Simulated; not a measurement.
# Charge state −1 of Ge_Al in AlN (F-43m), part 2 of 2

Aim: the structure, spin and electronic states of Ge_Al in AlN (F-43m) with charge −1. The model is a cell of 54 host atoms with 1 Al taken out and 1 Ge put in.

Plane-wave PAW DFT, r2SCAN; relaxation and single points of a defect supercell at fixed charge in a uniform background.

So far: Starting point; Geometry, r2SCAN.

**3. Single point**

Level of this step: plane-wave PAW DFT, r2SCAN; single point of a charged defect supercell on the structure relaxed with r2SCAN; PAW set soft_1.

Defect states can disperse in a cell of this size, so the energy is taken again at a 2×2×2 shifted mesh, on the relaxed structure. This run also reports how far each state near the gap is spread.

The sampling is now a 2×2×2 shifted mesh.

qm1.point/input.yaml

```yaml
crystal:
  checkpoint: "../qm1.relax.run"
  host: checkpoint
total_charge: -1
basis:
  ecutwfc: 500
  xc_grid: 2
hamiltonian:
  xc: r2scan
  pseudopotentials: { kind: paw, paw: { folder: soft_1 } }
kpoints:
  mp_grid: { grid: [2, 2, 2], shift: [0.5, 0.5, 0.5] }
scf:
  occupations: { method: fermi_dirac, width: 0.01 }
  max_iter: 100
output:
  forces: true
  eigenvalues: true
  charged_corrections:
    epsilon: 4.64
    static_epsilon: 8.51
    defect_position: [0.333333, 0.666667, 0.666667]
  eigenstates: { localisation: true }
  populations: true
  band_densities: [{ bands: [v1, v1] }, { bands: [c1, c1] }]
  write_density: true
  write_potential: true
  volumetric_format: npy
checkpoint:
  read: "../qm1.relax.run"
  write: "../qm1.point.run"
  compress: false
  write_wavefunctions: false
  write_every: 100000
```

Launch:

```
dft run input.yaml --threads 4 --pin off --max-ram 7536MiB --backend cpu --events-out ev --progress --plain --runs-dir out
```

Numbers of over 12 decimals in the logs are rounded to 6 here.

The log of the run:

```text
[...]
crystal.checkpoint: the structure is that of <dir>, a `relax` run, at its step 12: its result, under r2scan at a charge of -1 e; 54 atoms read, 0 with a starting moment; crystal.structure_sha256 for this input is
[...]
Crystal: 54 atoms, lattice volume = 563.102 Å³
Basis set: ecut = 500 eV, 14331 PW (Γ), exchange–correlation on 144×144×144 points (8 copies of the dense FFT grid, shifted against one another)
Bands: 168, of which v1, the nominal top of the filled ones, is band 114 counted from 1 (113 counted from 0)
Symmetry: 1 space group operations
[...]
k-points: 4 of 8 (time reversal used)
[...]
Stability of the state it starts from, as read at its close in the unpolarized treatment: not read negative (Ritz values of 1 − χ₀K, real part plus size of imaginary part, from 1.0 to 1.7, by its mixing steps under no symmetry)
[...]
SCF iter   8: F=-28814.477242 eV  HF=-28814.477242 eV  |F-HF|=6.18e-11  |Δ(HF+E_count)|=   1.72e-8  Δρ=1.04e-6  dr2=4.58e-9  dr2_τ=5.42e-10  ethr=4.39e-11  ⟨swp⟩=7.0  Hψ=3062  notcnv=0
SCF 1 converged in 8 iterations: F = -28814.477242 eV  dr2 = 4.58e-9
[...]
SCF converged after 8 iterations
Free energy (F): -28814.477242 eV
[...]
Internal energy: -28814.477242 eV  (E = F + TS)
E sigma→0 (E₀):  -28814.477242 eV
Fermi energy:    10.628470 eV
[...]
--- Forces (eV/Å), atoms counted from 1 ---
  atom   1  Al     0.04558236     0.01006317     0.05389734
  atom   2  N     -0.04024284    -0.03452903    -0.03654816
  [... 10 atoms left out ...]
  atom  13  Al     0.16765798    -0.04350500    -0.09152752
  [... 4 atoms left out ...]
  atom  18  N     -0.05584423     0.02722030    -0.07167905
  [... 2 atoms left out ...]
  atom  21  Al     0.07382656     0.03969170     0.04472877
  [... 3 atoms left out ...]
  atom  25  Al    -0.05311621     0.16264388    -0.08450022
  [... 4 atoms left out ...]
  atom  30  N      0.04215912    -0.05848241    -0.06779994
  atom  31  Al     0.11981778     0.12422488     0.10840719
  [... 1 atom left out ...]
  atom  33  Al     0.01401453     0.01789231     0.04437276
  atom  34  N      0.00781766     0.00555094    -0.05479794
  atom  35  Ge    -0.22117333    -0.18847531     0.18599283
  atom  36  N      0.01005391     0.01389804    -0.10400733
  [... 18 atoms left out ...]
  max |Σ_I F_I| component: 1.46e-2 eV/Å
--- Charged-cell corrections in eV (Makov–Payne, q = -1.000 e, ε = 4.640 of the electrons, 8.510 with the ions) ---
[...]
E_corr1          = +0.542727  (monopole, q²α_M/2εL)
  F Makov-Payne    = n/a  (the rows are of the electrons' constant alone; dft place-levels tells what screens the charge)
[...]
--- Band table (eV) ---
[...]
[... further k-points left out ...]
--- Löwdin populations: 54 sites ---
  site symbol       q [e]
     0     Al      1.9000
     1      N      6.0576
  [... 10 atoms left out ...]
    12     Al      1.9537
  [... 4 atoms left out ...]
    17      N      5.9813
  [... 2 atoms left out ...]
    20     Al      1.9160
  [... 3 atoms left out ...]
    24     Al      1.9535
  [... 4 atoms left out ...]
    29      N      5.9812
    30     Al      1.9572
  [... 1 atom left out ...]
    32     Al      1.9161
    33      N      6.0174
    34     Ge     13.2357
    35      N      5.9805
  [... 18 atoms left out ...]
  spilling = 0.008167 (of n_electrons = 228.000000)
--- Band densities, each state counted as filled ---
  window                                       electrons  max residual (eV)  cut levels
  bands: [v1, v1]                               2.000000             1.2e-9           0
  bands: [c1, c1]                               2.000000             3.5e-4           0
```

It took 55 s on 4 threads of Arm Neoverse V1, shared host; peak memory 2.6 GiB; 3.5 min of CPU time.

Reading the cycles: dr2 is the Hartree energy of the density residual (eV), the measure of convergence; HF is the Harris–Foulkes estimate of the energy, which meets the free energy F at convergence.

Under r2SCAN at a 2×2×2 shifted mesh the largest force component on this structure is 0.22 eV/Å, so it isn't at rest in these settings.

States next to the filling edge at the first k-point, on the run's own zero (eigenstates.tsv). The participation number counts the atoms that a state is spread over, of 54; bands count from 0.

```csv
spin,band,energy (eV),occupation,participation,largest share on,share
both,108,6.540,2.00,19.0,N32,0.14
both,109,6.582,2.00,26.9,N34,0.07
both,110,6.640,2.00,26.5,N40,0.06
both,111,6.859,2.00,18.0,N34,0.12
both,112,7.241,2.00,5.5,N34,0.39
both,113,9.735,2.00,9.9,Ge35,0.25
both,114,11.836,0.00,30.0,Ge35,0.12
both,115,12.018,0.00,50.0,Al41,0.03
both,116,12.028,0.00,49.5,Al11,0.03
both,117,12.203,0.00,43.4,Ge35,0.06
both,118,12.590,0.00,42.9,Ge35,0.08
```

Under r2SCAN at the first k-point of a 2×2×2 shifted mesh, the highest filled state is spread over 10 of 54 atoms, and the lowest empty one, 2.10 eV above it, is spread over 30 of 54 atoms.

Valence electrons by atom (Löwdin), nearest atoms first, with the excess over far atoms of the same element, which can also hold differences between inequivalent host sites (the log counts sites from 0):

| atom | distance from the centre (Å) | electrons | excess |
| --- | --- | --- | --- |
| Ge35 | 0.55 | 13.236 | - |
| N34 | 1.87 | 6.017 | -0.039 |
| N18 | 2.01 | 5.981 | -0.075 |
| N36 | 2.02 | 5.981 | -0.076 |
| N30 | 2.02 | 5.981 | -0.075 |
| Al13 | 3.02 | 1.954 | 0.053 |
| Al31 | 3.02 | 1.957 | 0.056 |
| Al25 | 3.03 | 1.953 | 0.052 |

Smooth density of the highest filled band in the ac plane at fractional y = 0.667, through the centre, with atoms of Al and Ge within 0.45 Å of it.

Ten even steps from '0' (0.00 Å⁻³) to '9' (0.21 Å⁻³), each cell a mean:
```
00012211000000000000000000
00024543100000000000000000
00014785200000000000000000
00002798400000000000000000
00100365410100000000000000
00110020110110000000000000
00000001110010000000000000
00000000100000000000000000
00000000000000000000000000
00000000000000000000000000
00000000000000000000000000
00000000000000000000000000
00000000000000000000000000
00000000000000000000000000
00000000000000000000000000
00000000000000000000000000
00000000000000000000000000
00000000000000000000000000
00000000000000000000000000
00000000000000000000000000
00000000000000000000000000
00000000000000000000000000
00000000000000000000000000
00000000000000000000000000
```
Columns run along a (9.3 Å), rows up along c (9.3 Å). Atoms in or near the plane, at fractional coordinates: Al at (0.01, 0.00), Al at (0.00, 0.33), Al at (0.00, 0.66), Al at (0.33, 0.00), Al at (0.34, 0.33), Ge at (0.31, 0.74), Al at (0.67, 0.00), Al at (0.66, 0.33), Al at (0.67, 0.66).

Smooth density of the lowest empty band in the ac plane at fractional y = 0.667, through the centre, with atoms of Al and Ge within 0.45 Å of it.

Ten even steps from '0' (-1.78 × 1e-2 Å⁻³) to '9' (3.25 × 1e-2 Å⁻³), each cell a mean:
```
33333443333444444333444444
33344444333444444333444444
43334554433344444433344444
44444555444444444433334444
44554455544543444434433444
43454453344543344433433344
33344463055443333333333333
33344468787544433334444443
33444458998644444334555554
43444455666544444334566665
43344444444444444433456665
43334444444444444333345665
43333444444544444333334555
43343334444444443334433444
33333333333333333333333333
33333333333344443333333333
33444444333444444333344443
33444444433455555433444444
43344444443445555433444444
43334444444344555433444444
43333444444434444433444444
33443344443443344434433444
33344333333444333333443333
33333333333444433333444433
```
Columns run along a (9.3 Å), rows up along c (9.3 Å). Atoms in or near the plane, at fractional coordinates: Al at (0.01, 0.00), Al at (0.00, 0.33), Al at (0.00, 0.66), Al at (0.33, 0.00), Al at (0.34, 0.33), Ge at (0.31, 0.74), Al at (0.67, 0.00), Al at (0.66, 0.33), Al at (0.67, 0.66).

Electrostatic potential energy in the ac plane at fractional y = 0.667, through the centre, with atoms of Al and Ge within 0.45 Å of it. With pseudopotentials it is smooth inside the atoms' cores, unlike the true potential.

Values in eV, 13 rows by 16 columns, each cell a mean:
```
 6 -4  5  8 -1  5 -3  3  9  3  0  2 -3  8  7 -2
 3  0  5  6  5  2  0  6 10  9  6  2  3  9 10  8
 7  3  5 -6 -8 -4  3  3  7  4  4  5 -3  6  5  3
 0  2  6 -2 -9 -9 -5  5  5 -4  2 -1  1  4 -3  1
11 -4  7  9  0 -6 -4  7  9  0  6  8 -3  8  2  2
-2 -3  6 10 11 10  9 11 11  9  2 -2 -1  7  9  3
 7  1  6  8  7  9  5  5 10  7  8  6  1  8  7  7
-1  0  0  2 -4 -1  1 -1  4 -4 -2  0 -2  3 -2 -3
11 -3  8  5 -1 14  0  4  8 -2 12  5  1  9  0  5
-1 -5  6  9  3 -1 -4  1  9  6 -1 -2 -2  8  8  0
 7  3  8  9  9  8  4  6  9  9  8  6  5 10  9  9
 2  0  3  4 -2  2  1 -4  5 -1 -1  3 -5  4  3 -2
 7 -1  7  1  1  7 -1  6  6 -3  9  1  2  7  0  2
```
Columns run along a (9.3 Å; values clipped at the 3rd and 97th percentile), rows up along c (9.3 Å). Atoms in or near the plane, at fractional coordinates: Al at (0.01, 0.00), Al at (0.00, 0.33), Al at (0.00, 0.66), Al at (0.33, 0.00), Al at (0.34, 0.33), Ge at (0.31, 0.74), Al at (0.67, 0.00), Al at (0.66, 0.33), Al at (0.67, 0.66).

From the caveats of place-levels on the r2SCAN run of this state at a 2×2×2 shifted mesh, each cut to its opening words:

- charge −1: its alignment with the host at atomic sites is doubtful: the mean over the far sites moves by +0.0950 eV from their farther parts to their nearer, more than [...]

**4. Outcome**

| Quantity | Value |
| --- | --- |
| charge | −1 |
| total moment | none, the run has no spin polarisation |
| energy gained in the first finished relaxation of this state as set up | 2.73 eV, from the randomly displaced start |
| largest displacement from the ideal sites | 0.55 Å |
| neighbours of Ge35 | N 1.93, N 1.93, N 1.93, N 2.42, Al 2.58, Al 2.59, Al 2.59 Å |
| move of Ge35 off its site | 0.55 Å |
| highest filled state at the first k-point | spread over 10 of 54 atoms |
| lowest empty state at the first k-point | 2.10 eV above it, spread over 30 of 54 atoms |

**Reading.** At charge −1 the cell relaxes by 2.73 eV from its start (a figure that depends in part on that start) in its first finished relaxation; after the last one (r2SCAN) atoms stand up to 0.55 Å from the ideal sites; at the first k-point the highest filled state is spread over 10 of 54 atoms and the lowest empty one lies 2.10 eV above it. place-levels (r2SCAN) holds charge −1 at 0 μB, and puts (0/−1) at 4.31 eV above the valence top, with a gap of 3.92 eV. The energy fell by 2.731 eV from the randomly displaced start; against the sites as typed, Ge35 ends farthest off, by 0.55 Å, once the mean shift is taken out. Against a neutral run at the same places, place-levels reads the difference in charge as narrow (1.24 Å where it is widest against the cell, wide from 1.31 Å); the carrier so read can be that of either run. What this leaves open: r2SCAN makes the gap too small and tends to spread out bound carriers; force components of up to 0.22 eV/Å remain in a run at the final settings.

[Logs are printed without paths, hosts, clocks, repeated set-up lines and the standing remarks that a program may print on its own settings, such as how far it seeks lower states.]

[Hosts, paths, dates, database ids (printed as entryN), source tags and the programs' standing remarks are cut or masked in the printed files.]

[A defect's name tells the site on which it was built; relaxed atoms can leave that site.]

[For some hosts the program warned that the k-mesh of the response run may be too coarse for force constants and the static dielectric constant; such warnings are not shown here.]
